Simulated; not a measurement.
# Settings and their price: amorphous SiO0.5 (79 atoms)

Density of this cell: 2.25 g/cm³. The cell holds 79 atoms: 53 Si and 26 O. Its edges and angles: a = 11.195 Å, b = 11.195 Å, c = 11.195 Å, α = 90.0°, β = 90.0°, γ = 90.0°. 79 atoms (53 Si, 26 O) placed at random at 2.25 g/cm³, melted at 5000 K for 10 ps at fixed volume with the Tersoff Si-O potential (Munetoh et al., Comput. Mater. Sci. 39, 334 (2007)). Quenched from 3700 K to 300 K at 50 K/ps and fixed volume, held 5 ps.

Geometry: as built.

Reference run: Kohn-Sham DFT, PBE, PAW (set soft_2), plane waves, cutoff 420 eV, Γ point, fermi-dirac smearing of 0.05 eV.

```
r.m.s. force component                           : 1.52 eV/Å
pressure                                         : 5.712 GPa
spacing of highest filled and lowest empty level : 0.0533 eV
SCF cycles                                       : 12
time                                             : 3.7 s on 8 threads of AMD EPYC 9R45, shared host
```

In doubt: the hybrid run may have settled on a false gap or state (in some of the runs), so the values of those runs are not to be relied on.

Q: Estimate how much each variant changes the results, and its time and memory.
- k-mesh 2×2×2
- support functions high
- JTH PAW set (1380 eV)
- cutoff 250 eV
- functional HSE06
- scf.lower_state_search = "standard", scf.mixing.preconditioner = "kerker_dos", scf.occupations.method = "gaussian" and scf.occupations.width = 0.1

Each row is set against the plane-wave reference (Kohn-Sham DFT, PBE, PAW (set soft_2), plane waves; r.m.s. force component 1.52 eV/Å). Energies are set beside the reference only for runs with its functional, potentials and electron count. The program adds a Pulay correction for the finite basis to its stress, so pressure follows the cutoff otherwise than in a code without one. Times are for 8 threads of AMD EPYC 9R45, shared host. The reference's time includes ELF and grids, which some other runs skip.

| run | Δ force, r.m.s. (meV/Å) | share of r.m.s. force (%) | Δ energy (meV/atom) | Δ pressure (GPa) | cycles | time | host memory (GiB) |
| --- | --- | --- | --- | --- | --- | --- | --- |
| reference | - | - | - | - | 12 | 3.7 s | 1.6 |
| k-mesh 2×2×2 | 121 | 7.94 | 0.765 | -0.0655 | 10 | 18 s | 13 |
| support functions high | 0.292 | 0.0192 | -2.72 | -5.0e-4 | 23 | 2.3 min | 10 |
| JTH PAW set (1380 eV) | 61.4 | 4.04 | - | -0.571 | 14 | 19 s | 10 |
| cutoff 250 eV | 105 | 6.90 | 647 | 1.03 | 13 | 1.9 s | 0.93 |
| functional HSE06 | 188 | 12.4 | - | -3.41 | 43 | 44 s | 3.5 |
| scf.lower_state_search = "standard", scf.mixing.preconditioner = "kerker_dos", scf.occupations.method = "gaussian" and scf.occupations.width = 0.1 | 7.7 | 0.506 | 0.733 | -0.0031 | 16 | 3.5 s | 1.5 |

The change to JTH PAW set (1380 eV) moves the forces by 61 meV/Å r.m.s. (4.0 %). Left aside, for changing more than the model or being in doubt: functional HSE06 (188 meV/Å). Among numerical settings the force difference runs from 0.29 meV/Å (support functions high) to 121 meV/Å (k-mesh 2×2×2). The tighter setting k-mesh 2×2×2 moves forces by 7.9 %, so the reference isn't converged in that respect. At 79 atoms the run with support functions high takes roughly 37 times the time of plane waves (whose run also made extra analyses, so the like-for-like ratio is larger), in 23 SCF cycles against 12. In energy the support functions at preset levels lie below plane waves at 420 eV. Their grid holds more waves than that cutoff, so part of the difference is likely the reference's own basis error. 

[Logs are printed without paths, hosts, clocks, repeated set-up lines and the standing remarks that a program may print on its own settings, such as how far it seeks lower states.]

[Hosts, paths, dates, database ids (printed as entryN), source tags and the programs' standing remarks are cut or masked in the printed files.]
